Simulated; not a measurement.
# The self-interstitial Si_i (4-fold void) in Si3N4 (P6_3/m) at charge +3, part 2 of 2

Aim: the structure, spin and electronic states of Si_i (4-fold void) in Si3N4 (P6_3/m) with charge +3. The model is a cell of 126 host atoms with 1 Si put in.

Plane-wave PAW DFT, PBEsol; relaxation and single points of a defect supercell at fixed charge in a uniform background.

So far: The structure; Relaxing the atoms, PBEsol.

## (3) Levels and charges at this geometry

Level of this step: plane-wave PAW DFT, PBEsol; single point of a charged defect supercell on the structure relaxed with PBEsol; PAW set soft_1.

Defect states can disperse in a cell of this size, so the energy is taken again at a 2×2×2 shifted mesh, on the relaxed structure. This run also reports how far each state near the gap is spread, and the spin density at the nuclei.

The sampling is now a 2×2×2 shifted mesh.

qp3_M1.point/input.yaml reads:

```yaml
crystal:
  checkpoint: "../qp3_M1.relax.run"
  host: checkpoint
total_charge: 3
basis:
  ecutwfc: 420
  xc_grid: 2
hamiltonian:
  xc: pbesol
  pseudopotentials: { kind: paw, paw: { folder: soft_1 }, xc_functional: pbe }
kpoints:
  mp_grid: { grid: [2, 2, 2], shift: [0.5, 0.5, 0.5] }
magnetization:
  spin_polarized: true
  initial_magnetization: 1
  spin_locking: { lock_magnetization: hard }
scf:
  occupations: { method: fermi_dirac, width: 0.01 }
  max_iter: 80
output:
  forces: true
  eigenvalues: true
  charged_corrections:
    epsilon: [4.29, 4.29, 4.37]
    static_epsilon: [8.29, 8.29, 8.25]
    defect_position: [0.353657, 0.639349, 0.218405]
  eigenstates: { localisation: true }
  populations: true
  efg: {}
checkpoint:
  read: "../qp3_M1.relax.run"
  write: "../qp3_M1.point.run"
  compress: false
  write_wavefunctions: false
  write_every: 100000
```

The run is started by

```
dft run input.yaml --threads 8 --pin off --max-ram 15073MiB --backend cpu --events-out ev --progress --plain --runs-dir out
```

Numbers of over 12 decimals in the logs are rounded to 6 here.

Log:

```text
[...]
crystal.checkpoint: the structure is that of <dir>, a `relax` run, at its step 11: its result, under pbesol at a charge of 3 e; 127 atoms read, 0 with a starting moment; crystal.structure_sha256 for this input is
[...]
Crystal: 127 atoms, lattice volume = 1318.628 Å³
Basis set: ecut = 420 eV, 25805 PW (Γ), exchange–correlation on 180×180×120 points (8 copies of the dense FFT grid, shifted against one another)
Bands: 416, of which v1, the nominal top of the filled ones, is band 289 counted from 1 (288 counted from 0)
Symmetry: 1 space group operations
[...]
k-points: 4 of 8 (time reversal used)
[...]
Stability of the state it starts from, as read at its close in the collinear treatment: not read negative (Ritz values of 1 − χ₀K, real part plus size of imaginary part, from 1.1 to 1.4, by its mixing steps under no symmetry); [...]
Starting moments: Σ|m| = 1 μB on 127 of 127 sites; this step starts from the density that it was given
[...]
iter 1 solved again at ethr=8.51e-8 eV; its pass at ethr=3.10e-3 eV (dr2=4.91e-4 eV) is discarded
[...]
SCF iter   7: F=-61609.664983 eV  HF=-61609.664983 eV  |F-HF|=4.80e-10  |Δ(HF+E_count)|=   7.15e-9  Δρ=2.27e-7 (↑2.04e-7 ↓2.27e-7)  dr2=2.77e-9  dr2_m=3.82e-11  M=1.000 μB ∫|m|=1.078 μB  ethr=1.37e-12  ⟨swp⟩=3.0  Hψ=6628  notcnv=0
SCF 1 converged in 7 iterations: F = -61609.664983 eV  dr2 = 2.77e-9
[...]
SCF converged after 7 iterations
[...]
Magnetization: 1.0000 μB (289.0000 up, 288.0000 down)
Absolute magnetization: 1.0788 μB (∫|ρ↑−ρ↓|, with the PAW one-centre terms)
[...]
Per-site moments (μB) at R_I (Å): [(-7.629847782454457e-5, 0.715042), (0.000116231, 0.688049), (1.8760873839995233e-5, 0.714847), [... 124 left out ...]
Free energy (F): -61609.664983 eV
[...]
Internal energy: -61609.664982 eV  (E = F + TS)
E sigma→0 (E₀):  -61609.664982 eV
Entropy (-TS):   -0.000001 eV (-0.000 meV/atom)
Fermi energy:    8.313647 (↑ 9.205665, ↓ 8.310535) eV
[...]
--- Forces (eV/Å), atoms counted from 1 ---
  atom   1  Si     0.00267586     0.00275720     0.00095556
  atom   2  Si    -0.02156662     0.00156120    -0.00562145
  [... 2 atoms left out ...]
  atom   5  Si    -0.01553782    -0.00922789     0.00604116
  [... 19 atoms left out ...]
  atom  25  N      0.00257938    -0.00959853     0.00326407
  [... 3 atoms left out ...]
  atom  29  N      0.00985857    -0.00058276     0.00067520
  [... 1 atom left out ...]
  atom  31  N     -0.00645527    -0.00514078     0.00063250
  [... 3 atoms left out ...]
  atom  35  N      0.00607858     0.00580731     0.00280027
  [... 2 atoms left out ...]
  atom  38  N     -0.00001100     0.01024052     0.00027995
  [... 8 atoms left out ...]
  atom  47  Si    -0.01116307    -0.00675596    -0.00880990
  [... 23 atoms left out ...]
  atom  71  N      0.00443888     0.00409015     0.00366185
  [... 55 atoms left out ...]
  atom 127  Si    -0.01712683    -0.00018468    -0.00105775
  max |Σ_I F_I| component: 1.34e-5 eV/Å
--- PAW observables at the nuclei: V_zz in 10²¹ V/m², potentials from the cell's mean, atoms counted from 1 ---
  [... 2 lines on atoms farther from the defect left out ...]
  atom   2  Si V_zz =    -5.475360   η = 0.8759   by run symmetry: allowed
            electrostatic potential = -1359.028726 V   contact ρ = 12821.247734 e/Å³   contact ρ_s (e/Å³): all electrons -0.028617, valence -0.027596
  [... 4 lines on atoms farther from the defect left out ...]
  atom   5  Si V_zz =    +5.526518   η = 0.8641   by run symmetry: allowed
[...]
atom  25  N  V_zz =    +1.406654   η = 0.8792   by run symmetry: allowed
[...]
atom  29  N  V_zz =    -1.372067   η = 0.6055   by run symmetry: allowed
[...]
atom  31  N  V_zz =    -2.111233   η = 0.1016   by run symmetry: allowed
[...]
atom  35  N  V_zz =    +1.121094   η = 0.9379   by run symmetry: allowed
[...]
atom  38  N  V_zz =    -2.105195   η = 0.2851   by run symmetry: allowed
[...]
atom  47  Si V_zz =    +3.347993   η = 0.7133   by run symmetry: allowed
[...]
atom  71  N  V_zz =    -4.362464   η = 0.1368   by run symmetry: allowed
[...]
atom 127  Si V_zz =    -3.914261   η = 0.9885   by run symmetry: allowed
[...]
F Makov-Payne    = n/a  (the rows are of the electrons' constant alone; dft place-levels tells what screens the charge)
[...]
--- Band table (eV; the first three rows and the last of 8) ---
[...]
[... further k-points left out ...]
--- Löwdin populations: 127 sites ---
  site symbol       q [e]    m [muB]
     0     Si      2.6284    -0.0004
     1     Si      2.6673    -0.0009
  [... 2 atoms left out ...]
     4     Si      2.6632    -0.0011
  [... 19 atoms left out ...]
    24      N      5.7797     0.0811
  [... 3 atoms left out ...]
    28      N      5.7860     0.0456
  [... 1 atom left out ...]
    30      N      5.8315     0.0999
  [... 3 atoms left out ...]
    34      N      5.7834     0.0801
  [... 2 atoms left out ...]
    37      N      5.8369     0.0957
  [... 8 atoms left out ...]
    46     Si      2.6454    -0.0001
  [... 23 atoms left out ...]
    70      N      5.8833    -0.0014
  [... 55 atoms left out ...]
   126     Si      3.0917     0.4259
  spilling = 0.013914 (of n_electrons = 577.000000)
```

It took 4.2 min on 8 threads of Arm Neoverse V2, shared host; peak memory 10 GiB; 33 min of CPU time.

Reading the cycles: dr2 is the Hartree energy of the density residual (eV), the measure of convergence; HF is the Harris–Foulkes estimate of the energy, which meets the free energy F at convergence.

Under PBEsol at a 2×2×2 shifted mesh the largest force component on this structure is 0.03 eV/Å.

From eigenstates.tsv, first k-point; energies on the run's zero. The participation number counts the atoms that a state is spread over, of 127; bands count from 0.

```
spin  band  energy (eV)  occupation  participation  largest share on  share
down   282        7.782        1.00           25.1               N61   0.08
down   283        7.840        1.00           53.8               N61   0.04
down   284        7.886        1.00           35.1              N105   0.07
down   285        7.982        1.00           36.9               N63   0.08
down   286        8.004        1.00           37.4              N107   0.10
down   287        8.094        1.00           36.2               N23   0.07
down   288        8.442        0.00            6.7             Si127   0.33
down   289       10.648        0.00            4.0             Si127   0.48
down   290       12.308        0.00           16.8             Si127   0.20
down   291       12.354        0.00           18.0             Si127   0.17
down   292       12.721        0.00           46.3               Si5   0.06
  up   283        7.830        1.00           53.3              N112   0.04
  up   284        7.880        1.00           37.2              N105   0.07
  up   285        7.938        1.00           22.4             Si127   0.16
  up   286        7.979        1.00           34.9              N103   0.07
  up   287        8.031        1.00           37.0             Si127   0.09
  up   288        8.089        1.00           35.8               N65   0.07
  up   289       10.227        0.00            3.7             Si127   0.51
  up   290       12.171        0.00           12.1             Si127   0.25
  up   291       12.253        0.00           14.4             Si127   0.20
  up   292       12.701        0.00           43.8               Si5   0.06
  up   293       12.773        0.00           66.0               Si7   0.04
```

Under PBEsol at the first k-point of a 2×2×2 shifted mesh, the highest filled state is spin down, spread over 36 of 127 atoms, and the lowest empty one, 0.35 eV above it, is spin down, spread over 7 of 127 atoms.

Valence electrons by atom (Löwdin), nearest atoms first, with the excess over far atoms of the same element, which can also hold differences between inequivalent host sites (the log counts sites from 0):

```
 atom  distance from the centre (Å)  electrons  excess
Si127                          0.44      3.092   0.463
  N25                          1.96      5.780  -0.112
  N35                          1.96      5.783  -0.108
  N29                          2.00      5.786  -0.105
  Si2                          2.36      2.667   0.039
  N71                          2.57      5.883  -0.008
  Si5                          2.72      2.663   0.035
  N31                          2.89      5.831  -0.060
```

The largest moments in the atoms' spheres: Si127 0.16, N31 0.07, N38 0.07, N40 0.06, N25 0.06, N35 0.06 μB.

Isotropic hyperfine couplings from the contact spin densities (Fermi contact term with core polarisation, no dipolar part), the largest:

```
 atom  isotope  distance from the centre (Å)  contact spin density (e/Å³)  A (MHz)
Si127     29Si                          0.44                         13.2  -1734.4
  N35      14N                          1.96                        0.210     10.0
  N25      14N                          1.96                        0.192      9.2
  N31      14N                          2.89                        0.112      5.4
  N38      14N                          2.90                        0.106      5.1
 Si11     29Si                          2.93                      -0.0376      4.9
  N29      14N                          2.00                       0.0982      4.7
  Si7     29Si                          2.97                      -0.0319      4.2
  Si5     29Si                          2.72                      -0.0305      4.0
  Si2     29Si                          2.36                      -0.0286      3.8
```

## (4) Outcome

```json
{"charge": "+3", "total moment": "1.00 μB, locked in the input", "energy gained in the first finished relaxation of this state as set up": "7.18 eV, from the start as set up", "largest displacement from the places given at the start": "0.44 Å", "neighbours of Si127": "N 1.97, N 2.11, N 2.11, Si 2.61, N 2.64, N 2.66, Si 2.68 Å", "highest filled state at the first k-point": "spin down, spread over 36 of 127 atoms", "lowest empty state at the first k-point": "0.35 eV above it, spin down, spread over 7 of 127 atoms", "largest contact hyperfine coupling": "-1734 MHz (29Si, Si127)"}
```

What this shows: At charge +3 the cell relaxes by 7.18 eV from its start (a figure that depends in part on that start) in its first finished relaxation; after the last one (PBEsol) atoms stand up to 0.44 Å from the places given at the start; at the first k-point the highest filled state is spread over 36 of 127 atoms and the lowest empty one lies 0.35 eV above it. The energy fell by 7.184 eV from the randomly displaced start; against the sites as typed, Si127 ends farthest off, by 0.44 Å, once the mean shift is taken out. Keep in mind: the images are only 8.7 Å apart; PBEsol makes the gap too small and tends to spread out bound carriers.

[Logs are printed without paths, hosts, clocks, repeated set-up lines and the standing remarks that a program may print on its own settings, such as how far it seeks lower states.]

[Hosts, paths, dates, database ids (printed as entryN), source tags and the programs' standing remarks are cut or masked in the printed files.]

[A defect's name tells the site on which it was built; relaxed atoms can leave that site.]

[For some hosts the program warned that the k-mesh of the response run may be too coarse for force constants and the static dielectric constant; such warnings are not shown here.]
